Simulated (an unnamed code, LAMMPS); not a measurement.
**How settings change the result for glassy 67P2O5-33BaO (mol %) (128 atoms)**

Aim: see how far forces, energy, pressure and gap of glassy 67P2O5-33BaO (mol %) (128 atoms) move when the settings change, and what each change costs. A setting counts as converged where the r.m.s. difference of forces stays under 1 % of the r.m.s. force.

Main program and level: unnamed code; Kohn-Sham DFT, PBE, PAW (set soft_2), plane waves.

### Step 1. Starting point

The cell holds 128 atoms: 32 P, 8 Ba and 88 O. Cell: a = 12.435 Å, b = 12.435 Å, c = 12.435 Å, α = 90.0°, β = 90.0°, γ = 90.0°. 128 atoms (32 P, 8 Ba, 88 O) placed at random at 3.04 g/cm³, melted at 4000 K for 10 ps at fixed volume with the Morse and Coulomb pair potential with partial charges (Pedone, Malavasi, Menziani, Cormack and Segre, J. Phys. Chem. B 110, 11780 (2006)). Quenched from 4000 K to 300 K at 200 K/ps and fixed volume, held 10 ps at zero pressure, then minimised at fixed cell.

What the set-up can't give: The quench rate of 200 K/ps is orders of magnitude faster than experiment, which tends to freeze in extra defects. The starting topology of bonds comes from the classical model, and needn't be the one that DFT or experiment would give. Only the Γ point is sampled in the main run, in a cell whose shortest periodic width is 12 Å. No spin–orbit coupling is included, so levels derived from the heavy atoms are approximate.

### Step 2. The classical run that made the cell

A classical potential supplies the starting structure, since it reaches far longer times than DFT.

This step: classical MD, Morse and Coulomb pair potential with partial charges (Pedone, Malavasi, Menziani, Cormack and Segre, J. Phys. Chem. B 110, 11780 (2006)) (LAMMPS 22 Jul 2025 - Update 4).

Input file in.lmp:

```
# melt-quench of P32Ba8O88
units metal
atom_style charge
boundary p p p
region box block 0 12.4139 0 12.4139 0 12.4139
create_box 3 box
mass 1 30.9738   # P
mass 2 137.3270   # Ba
mass 3 15.9990   # O
create_atoms 1 random 32 366774 NULL overlap 1.5 maxtry 2000
create_atoms 2 random 8 366781 NULL overlap 1.5 maxtry 2000
create_atoms 3 random 88 366788 NULL overlap 1.5 maxtry 2000
pair_style hybrid/overlay pedone 5.5 coul/long 8.0
pair_coeff * * coul/long
pair_coeff 1 3 pedone 0.831326 2.585833 1.800790 1   # P-O
pair_coeff 2 3 pedone 0.065011 1.547596 3.393410 5   # Ba-O
pair_coeff 3 3 pedone 0.042395 1.379316 3.618701 22   # O-O
set type 1 charge 3
set type 2 charge 1.2
set type 3 charge -1.2
kspace_style pppm 1.0e-4
neigh_modify delay 0 every 1 check yes
thermo_style custom step time temp pe press density
thermo_modify norm yes
timestep 0.002
thermo 100
min_style cg
minimize 1e-4 1e-4 200 2000
reset_timestep 0
velocity all create 4000 366775 mom yes dist gaussian
fix lim all nve/limit 0.05
fix lan all langevin 4000 4000 0.2 366776 zero yes
thermo 500
run 1000 post no
# [... 10 lines left out ...]
thermo 1666
fix md all npt temp 300 300 0.2 iso 0 0 2
run 5000 post no
unfix md
thermo 100
min_style cg
minimize 0 1e-3 2000 20000
write_dump all custom glass.dump id type xs ys zs modify sort id
```

On the command line:

```bash
$ lmp -in in.lmp -log none -nocite
```

Numbers of over 12 decimals in the logs are rounded to 6 here.

What it wrote:

```text
LAMMPS (22 Jul 2025 - Update 4)
Created orthogonal box = (0 0 0) to (12.4139 12.4139 12.4139)
Created 32 atoms
Created 8 atoms
Created 88 atoms
PPPM initialization ...
  G vector (1/distance) = 0.39086135
  grid = 15 15 15
  estimated relative force accuracy = 4.8840084e-05
   Step          Time           Temp          PotEng         Press         Density
         0   0              0             -5.5741076      536121.93      3.0360268
       100   0.2            0             -20.671222     -125.28804      3.0360268
       104   0.208          0             -20.681169     -3603.4498      3.0360268
[... 40 lines left out ...]
     19992   39.984         315.56179     -20.814857      6809.0562      3.0916368
     20250   40.5           280.97234     -20.819028     -8484.138       3.0202935
   Step          Time           Temp          PotEng         Press         Density
     20250   40.5           280.97234     -20.819028     -8484.0502      3.0202935
     20275   40.55          280.97234     -20.857015     -5481.2785      3.0202935
Minimization stats:
  Stopping criterion = linesearch alpha is zero
  Energy initial, next-to-last, final =
      -20.819028222919   -20.857015328361   -20.857015328361
  Force two-norm initial, final = 20.193468 0.76179676
  Iterations, force evaluations = 25 83
```

### Step 3. Plane-wave single point

The first run fixes the reference, at a cutoff of 420 eV.

Input file input.yaml:

```yaml
crystal:
  lattice:
    - [12.43542, 0.0, 0.0]
    - [0.0, 12.43542, 0.0]
    - [0.0, 0.0, 12.43542]
  atoms:
    - { symbol: P, position: [0.58993, 0.35926, 0.61681] }
    - { symbol: P, position: [0.72448, 0.64306, 0.73917] }
    - { symbol: P, position: [0.21109, 0.76, 0.97239] }
    - { symbol: P, position: [0.81384, 0.27834, 0.55008] }
    - { symbol: P, position: [0.67001, 0.7095, 0.40284] }
    - { symbol: P, position: [0.46846, 0.84112, 0.66132] }
    - { symbol: P, position: [0.55015, 0.14557, 0.17227] }
    - { symbol: P, position: [0.2308, 0.30454, 0.4285] }
    - { symbol: P, position: [0.26676, 0.91118, 0.53282] }
    - { symbol: P, position: [0.03896, 0.82694, 0.58028] }
    - { symbol: P, position: [0.09984, 0.50844, 0.74545] }
    - { symbol: P, position: [0.98541, 0.444, 0.95564] }
    - { symbol: P, position: [0.18797, 0.54268, 0.08808] }
    - { symbol: P, position: [0.41582, 0.18961, 0.56158] }
    - { symbol: P, position: [0.36363, 0.86803, 0.30473] }
    - { symbol: P, position: [0.93113, 0.20247, 0.94074] }
    - { symbol: P, position: [0.42495, 0.69982, 0.85502] }
    - { symbol: P, position: [0.23823, 0.97486, 0.1133] }
    - { symbol: P, position: [0.04314, 0.77379, 0.32483] }
    - { symbol: P, position: [0.29912, 0.54305, 0.48276] }
    - { symbol: P, position: [0.31115, 0.20014, 0.20797] }
    - { symbol: P, position: [0.81247, 0.88578, 0.15541] }
    - { symbol: P, position: [0.29174, 0.33585, 0.9986] }
    - { symbol: P, position: [0.88485, 0.57996, 0.35618] }
    - { symbol: P, position: [0.9973, 0.0429, 0.11999] }
    - { symbol: P, position: [0.36561, 0.62607, 0.25596] }
    - { symbol: P, position: [0.52836, 0.60586, 0.57816] }
    - { symbol: P, position: [0.06674, 0.4253, 0.26978] }
    - { symbol: P, position: [0.00966, 0.80313, 0.83526] }
    - { symbol: P, position: [0.92606, 0.60086, 0.59807] }
    - { symbol: P, position: [0.58242, 0.92378, 0.06248] }
    - { symbol: P, position: [0.53017, 0.44989, 0.24039] }
    [... 90 atom lines left out ...]
    - { symbol: O, position: [0.9064, 0.55597, 0.48583] }
    - { symbol: O, position: [0.5995, 0.33446, 0.73418] }
    - { symbol: O, position: [0.62261, 0.63109, 0.66632] }
    - { symbol: O, position: [0.42971, 0.16176, 0.20409] }
    - { symbol: O, position: [0.81251, 0.20972, 0.96223] }
    - { symbol: O, position: [0.47067, 0.56271, 0.24196] }
kpoints:
  mp_grid: { grid: [1, 1, 1] }
hamiltonian:
  xc: pbe
scf:
  occupations: { method: fixed }
output:
  forces: true
  stress: true
  populations: true
  dos:
    method: { smearing: { sigma: 0.1 } }
    de: 0.1
    projected: { site_lists: { Ba: [Ba], O: [O], P: [P] } }
  eigenvalues: true
  write_density: true
  write_potential: true
  volumetric_format: npy
```

On the command line:

```bash
$ dft run input.yaml --threads 8 --pin off --max-ram 15872MiB --backend cpu --events-out ev --progress --plain --runs-dir out
```

What it wrote:

```text
Engine: dft, aarch64-unknown-linux-gnu
Pseudopotentials: kind: paw
Pseudopotential: P, paw, valence charge 5, recommended cutoff 420 eV (normal), P.paw
Pseudopotential: Ba, paw, valence charge 10, recommended cutoff 420 eV (normal), Ba.paw
Pseudopotential: O, paw, valence charge 6, recommended cutoff 420 eV (normal), O.paw
[... 5 lines on functional and potentials left out ...]
Crystal: 128 atoms, lattice volume = 1923.009 Å³
Basis set: ecut = 420 eV, 37529 PW (Γ), exchange–correlation on 180×180×180 points (8 copies of the dense FFT grid, shifted against one another)
Bands: 512, of which v1, the nominal top of the filled ones, is band 384 counted from 1 (383 counted from 0)
Symmetry: 1 space group operations
Space group: P1 (ITA 1), of the structure as read, at distance tolerance 1.2e-4 Å
k-points: 1
[... 7 lines on functional and potentials left out ...]
Initial density: superposition of atomic densities (neutral atoms: chi_scale 0, normalization atom), corrected by the library's trained network
Initial wavefunctions: pseudopotential atomic-orbital guess
Functional: x = pbe(κ = 0.804, μ = 0.219515), c = pbe(β = 0.066725)
SCF iter   1: F=—  HF=-121753.857768 eV  |F-HF|=—  |Δ(HF+E_count)|=         —  Δρ=6.13e-3  dr2=1.05e0  ethr=1.77e-3  ⟨swp⟩=6.0  Hψ=2088  notcnv=0  defer=126
preconditioner: auto → Resta (q_TF=auto, 2.341 Å⁻¹)  ε∞=3.2  [insulator: Δε(μ)=2.138 eV  Ē_g=15.698 eV  n_scr=436 (ndim 8)  ℏωp=23.2 eV  f_vac=0.177  ε∞_Penn≈3.2]
SCF iter   2: F=—  HF=-121753.600141 eV  |F-HF|=—  |Δ(HF+E_count)|=   2.58e-1  Δρ=3.21e-3  dr2=2.20e-1  ethr=1.37e-4  ⟨swp⟩=3.0  Hψ=919  notcnv=0  defer=126
SCF iter   3: F=—  HF=-121753.551460 eV  |F-HF|=—  |Δ(HF+E_count)|=   4.87e-2  Δρ=1.30e-3  dr2=6.94e-2  ethr=2.86e-5  ⟨swp⟩=3.0  Hψ=716  notcnv=0  defer=126
SCF iter   4: F=—  HF=-121753.530126 eV  |F-HF|=—  |Δ(HF+E_count)|=   2.13e-2  Δρ=5.66e-4  dr2=6.49e-3  ethr=9.03e-6  ⟨swp⟩=4.0  Hψ=738  notcnv=0  defer=126
SCF iter   5: F=—  HF=-121753.529474 eV  |F-HF|=—  |Δ(HF+E_count)|=   6.52e-4  Δρ=3.16e-4  dr2=1.64e-3  ethr=8.45e-7  ⟨swp⟩=3.0  Hψ=1052  notcnv=0  defer=126
SCF iter   6: F=—  HF=-121753.529340 eV  |F-HF|=—  |Δ(HF+E_count)|=   1.34e-4  Δρ=8.83e-5  dr2=1.17e-4  ethr=2.14e-7  ⟨swp⟩=3.0  Hψ=749  notcnv=0  defer=126
SCF iter   7: F=—  HF=-121753.529400 eV  |F-HF|=—  |Δ(HF+E_count)|=   6.01e-5  Δρ=4.33e-5  dr2=3.06e-5  ethr=1.52e-8  ⟨swp⟩=3.0  Hψ=894  notcnv=0  defer=126
SCF iter   8: F=—  HF=-121753.533943 eV  |F-HF|=—  |Δ(HF+E_count)|=   4.54e-3  Δρ=1.25e-5  dr2=2.88e-6  ethr=3.98e-9  ⟨swp⟩=3.0  Hψ=919  notcnv=0  defer=126
SCF iter   9: F=—  HF=-121753.533945 eV  |F-HF|=—  |Δ(HF+E_count)|=   2.01e-6  Δρ=5.59e-6  dr2=5.36e-7  ethr=3.75e-10  ⟨swp⟩=3.0  Hψ=769  notcnv=0  defer=126
SCF iter  10: F=—  HF=-121753.533945 eV  |F-HF|=—  |Δ(HF+E_count)|=   1.66e-7  Δρ=2.81e-6  dr2=1.29e-7  ethr=1.30e-11  ⟨swp⟩=40.0  Hψ=7762  notcnv=0
SCF iter  11: F=-121753.533945 eV  HF=-121753.533945 eV  |F-HF|=8.15e-9  |Δ(HF+E_count)|=   1.63e-8  Δρ=6.80e-7  dr2=9.34e-9  ethr=1.30e-11  ⟨swp⟩=12.0  Hψ=3677  notcnv=0
SCF 1 converged in 11 iterations: F = -121753.533945 eV  dr2 = 9.34e-9
  greatest PAW one-centre occupation: 0.954 electrons in one spin orbital (limit 2), on the Ba atom at site 36 (counted from 0), in its partial waves of l = 0
WARN: The input density's exchange-correlation potential varies sharply where the density is thin. Do not read a vacuum level from v_tot or v_xc, or from such a field of the output density. On a cell that repeats whose density bears no net charge and no dipole along the vacuum's axis use v_es (v_loc + v_h of the components); [...]
SCF converged after 11 iterations
Free energy (F): -121753.533945 eV
Harris-Foulkes:  -121753.533945 eV  (|F-HF|=8.15e-9)
Internal energy: -121753.533945 eV  (E = F + TS)
E sigma→0 (E₀):  -121753.533945 eV
Fermi energy:    5.033635 eV
--- Per-component energies (eV) ---
  E_band       = -3986.015844
  E_kinetic    = 19512.566302
  E_local      = -57942.945485  (includes V_loc(G=0)·N_el)
  E_nonlocal   = 5649.985757
  E_hartree    = 21969.066615
  E_xc         = -9869.469123
  E_vxc        = -11398.470478  (∫ρ·V_xc dr)
  E_paw        = -73994.969447  (= ΣΔE_a)
  E_vpaw       = -3745.509703  (= ΣTr[D̂ρ^β])
  E_aug_tail   = 0.223112  (compensation charges beyond the density's cutoff)
  E_ewald      = -27077.991677
  E_smearing   = -0.000000  (= −TS)
  E_closure    = 0.000000  (closes the sum)
  Σ components = -121753.533945   (vs F -121753.533945, Δ=0.00e0)
--- Forces (eV/Å), atoms counted from 1 ---
  atom   1  P      0.74019649    -0.70336893     1.58801574
  atom   2  P     -1.02631562     1.66549528     1.74776318
  atom   3  P      0.34268319     1.86425477    -0.61201563
  atom   4  P      2.67457641     0.18528649     1.00313936
  atom   5  P      0.55029717     2.17935430    -1.61092162
  atom   6  P      1.33426951    -2.42582803     0.42573705
  atom   7  P      2.32232543     0.99605487    -1.48085309
  atom   8  P     -0.72627184     0.52910331     0.53708659
  atom   9  P     -1.58672086     1.92037964    -1.02730170
  atom  10  P     -0.88453808     0.59040328    -1.01045723
  atom  11  P      4.98044014     2.20109268     2.18918540
  atom  12  P      0.24773510     1.26925375    -0.18501763
  atom  13  P     -0.82356095    -2.82491709     0.55176648
  atom  14  P      0.59966246    -2.04461673    -0.16611806
[...]
atom 127  O     -1.06225658     0.36740517     0.48376696
  atom 128  O     -0.84380876     5.18982682    -0.51972809
  max |Σ_I F_I| component: 2.79e-5 eV/Å
--- Stress (GPa, compression-positive) ---
        1.102173      -0.351333       0.775473
       -0.351334       1.841931      -0.433842
        0.775474      -0.433842       1.379284
  P = ⅓ Tr σ = 1.4411 GPa (14.411 kbar)
--- Band table (eV) ---
  k-point 0: bands = ["-23.2640", "-23.2536", "-22.8634", "-22.7871", [... 496 levels ...], "12.4050", "12.4116", "12.4196", "12.4416", "12.4533", "12.4870", "12.5145", "12.5513", "12.5835", "12.5931", "12.5985", "12.6267"]
--- Löwdin populations: 128 sites ---
  site symbol       q [e]
     0      P      2.7257
     1      P      2.7805
     2      P      2.6814
[...]
127      O      6.7176
  spilling = 0.017898 (of n_electrons = 768.000000)
```

Elapsed: 32 s, on 8 threads of Arm Neoverse V2, shared host; peak memory 2.9 GiB.

The column dr2 measures how far the density is from self-consistency, as an energy; F and HF (Harris–Foulkes) agree once it is small.

The program notes that the exchange-correlation potential is rough where the density is thin.

Read from the output:

| Property | Result |
| --- | --- |
| free energy | -121753.5339 eV |
| free energy per atom | -951.1995 eV/atom |
| SCF cycles | 11 |
| pressure | 1.441 GPa |
| r.m.s. force component | 1.347 eV/Å |
| longest force | 6.096 eV/Å |
| Fermi energy | 5.034 eV |
| gap (highest filled to lowest empty level) | 1.341 eV |
| spilling of the projection | 0.0179 |

The r.m.s. force component of 1.3 eV/Å and the pressure of 1.4 GPa set the scale for the differences below.

### Step 4. Dispersion D4

Semilocal functionals miss long-range dispersion, so a term for it is added. Such a term doesn't depend on the density, so the levels stay.

This step: Kohn-Sham DFT, PBE+D4, PAW (set soft_2), plane waves (unnamed code).

input.yaml, the sections that differ from step 3:

```yaml
hamiltonian:
  xc: pbe
  dispersion: d4
output:
  forces: true
  stress: true
  populations: true
  dos:
    method: { smearing: { sigma: 0.08 } }
    de: 0.1
    projected: { site_lists: { Ba: [Ba], O: [O], P: [P] } }
  eigenvalues: true
# crystal, kpoints, scf: as in step 3
```

What it wrote:

```text
[...]
Crystal: 128 atoms, lattice volume = 1923.009 Å³
Basis set: ecut = 420 eV, 37529 PW (Γ), exchange–correlation on 180×180×180 points (8 copies of the dense FFT grid, shifted against one another)
Bands: 512, of which v1, the nominal top of the filled ones, is band 384 counted from 1 (383 counted from 0)
Symmetry: 1 space group operations
[...]
k-points: 1
[...]
SCF iter   1: F=—  HF=-121774.414828 eV  |F-HF|=—  |Δ(HF+E_count)|=         —  Δρ=6.13e-3  dr2=1.05e0  ethr=1.77e-3  ⟨swp⟩=6.0  Hψ=2088  notcnv=0  defer=126
[...]
SCF iter  10: F=—  HF=-121774.091005 eV  |F-HF|=—  |Δ(HF+E_count)|=   1.65e-7  Δρ=2.82e-6  dr2=1.29e-7  ethr=1.30e-11  ⟨swp⟩=32.0  Hψ=5584  notcnv=0
SCF iter  11: F=-121774.091005 eV  HF=-121774.091005 eV  |F-HF|=8.15e-9  |Δ(HF+E_count)|=   1.65e-8  Δρ=6.79e-7  dr2=9.31e-9  ethr=1.30e-11  ⟨swp⟩=5.0  Hψ=1478  notcnv=0
WARN: dispersion: an atom stands within reach of a switch of its C6 between two reference coordination numbers of its element: through that C6 alone, e_disp changes by 0.025 eV or more while the distances to its neighbours run over a stretch of 0.05 Å that contains this geometry (sites counted from 0 in the run's list of atoms or, [...]
SCF 1 converged in 11 iterations: F = -121774.091005 eV  dr2 = 9.31e-9
[...]
SCF converged after 11 iterations
Free energy (F): -121774.091005 eV
[...]
Internal energy: -121774.091005 eV  (E = F + TS)
E sigma→0 (E₀):  -121774.091005 eV
Fermi energy:    5.033635 eV
[...]
Σ components = -121774.091005   (vs F -121774.091005, Δ=0.00e0)
--- Forces (eV/Å), atoms counted from 1 ---
  atom   1  P      0.73834277    -0.67378912     1.55432686
  atom   2  P     -1.03167545     1.66244917     1.69364384
  atom   3  P      0.34080950     1.84558508    -0.58487534
  atom   4  P      2.66551172     0.23537279     1.06142148
[...]
atom 128  O     -0.85218696     5.19432268    -0.50806623
  max |Σ_I F_I| component: 2.73e-5 eV/Å
--- Stress (GPa, compression-positive) ---
       -0.588097      -0.354333       0.777740
       -0.354334       0.140239      -0.434963
        0.777742      -0.434964      -0.299774
  P = ⅓ Tr σ = -0.2492 GPa (-2.492 kbar)
--- Band table (eV) ---
[...]
--- Löwdin populations: 128 sites ---
  site symbol       q [e]
     0      P      2.7257
     1      P      2.7805
     2      P      2.6814
[...]
127      O      6.7176
  spilling = 0.017898 (of n_electrons = 768.000000)
```

It took 28 s on 8 threads; peak memory 2.9 GiB.

The program notes that the dispersion model switches parameters near this geometry.

Forces differ from the reference by 23 meV/Å r.m.s., 1.7 % of their size; the pressure by -1.7 GPa. The program warns that the dispersion model switches parameters near this geometry, so part of the change in forces and pressure may be an artefact.

### Step 5. Own harder PAW set (930 eV)

The potentials are swapped, which tests an error that a higher cutoff doesn't remove. Both sets freeze the same number of core electrons. Besides, the cutoff goes from 420 to 930 eV.

This step: Kohn-Sham DFT, PBE, PAW (dft set), plane waves (unnamed code).

input.yaml, the sections that differ from step 4:

```yaml
hamiltonian:
  xc: pbe
  pseudopotentials: { kind: paw, source: dft }
output:
  forces: true
  stress: true
  populations: intrinsic
  dos:
    method: { smearing: { sigma: 0.1 } }
    de: 0.1
    projected: { site_lists: { Ba: [Ba], O: [O], P: [P] } }
  eigenvalues: true
# crystal, kpoints, scf: as in step 4
```

What it wrote:

```text
[...]
Crystal: 128 atoms, lattice volume = 1923.009 Å³
Basis set: ecut = 930 eV, 123905 PW (Γ), exchange–correlation on 288×288×288 points (8 copies of the dense FFT grid, shifted against one another)
Bands: 512, of which v1, the nominal top of the filled ones, is band 384 counted from 1 (383 counted from 0)
Symmetry: 1 space group operations
[...]
k-points: 1
[...]
SCF iter   1: F=—  HF=-121708.027035 eV  |F-HF|=—  |Δ(HF+E_count)|=         —  Δρ=1.12e-1  dr2=2.40e2  ethr=3.10e-3  ⟨swp⟩=6.0  Hψ=2040  notcnv=0  defer=123
[...]
SCF iter  12: F=—  HF=-121633.626457 eV  |F-HF|=—  |Δ(HF+E_count)|=   3.52e-8  Δρ=5.50e-6  dr2=5.38e-7  ethr=2.79e-10  ⟨swp⟩=2.0  Hψ=766  notcnv=0  defer=126
SCF iter  13: F=-121633.626457 eV  HF=-121633.626457 eV  |F-HF|=8.16e-9  |Δ(HF+E_count)|=   5.52e-8  Δρ=1.48e-6  dr2=4.47e-8  ethr=1.30e-11  ⟨swp⟩=23.0  Hψ=4794  notcnv=0
SCF 1 converged in 13 iterations: F = -121633.626457 eV  dr2 = 4.47e-8
[...]
SCF converged after 13 iterations
Free energy (F): -121633.626457 eV
[...]
Internal energy: -121633.626457 eV  (E = F + TS)
E sigma→0 (E₀):  -121633.626457 eV
Fermi energy:    5.035563 eV
[...]
Σ components = -121633.626457   (vs F -121633.626457, Δ=0.00e0)
--- Forces (eV/Å), atoms counted from 1 ---
  atom   1  P      0.74354351    -0.71447744     1.60296248
  atom   2  P     -1.02709985     1.66797712     1.75278897
  atom   3  P      0.34417758     1.86997512    -0.61368807
  atom   4  P      2.68409625     0.18483264     1.00496794
[...]
atom 128  O     -0.85039593     5.20964384    -0.51827064
  max |Σ_I F_I| component: 2.72e-5 eV/Å
--- Stress (GPa, compression-positive) ---
        1.082083      -0.354064       0.780456
       -0.354065       1.820217      -0.438808
        0.780456      -0.438808       1.356267
  P = ⅓ Tr σ = 1.4195 GPa (14.195 kbar)
--- Band table (eV) ---
[...]
--- intrinsic populations: 128 sites ---
  site symbol       q [e]
     0      P      2.7712
     1      P      2.8244
     2      P      2.7291
[...]
127      O      6.8504
  spilling = 0.000000 (of n_electrons = 768.000000)
```

Elapsed: 80 s, on 8 threads; peak memory 8.7 GiB.

Keys that differ from the reference: hamiltonian.pseudopotentials.kind = "paw" and hamiltonian.pseudopotentials.source = "dft".

Forces differ from the reference by 7.4 meV/Å r.m.s., 0.55 % of their size; the pressure by -0.022 GPa and the gap by -0.010 eV. It took 80 s and 13 cycles; the reference's time can't be set against it, since the two runs asked for unlike analyses.

(Continued in part 2 of 2.)

[Logs are printed without paths, hosts, clocks, repeated set-up lines and the standing remarks that a program may print on its own settings, such as how far it seeks lower states.]

[Hosts, paths, dates, database ids (printed as entryN), source tags and the programs' standing remarks are cut or masked in the printed files.]
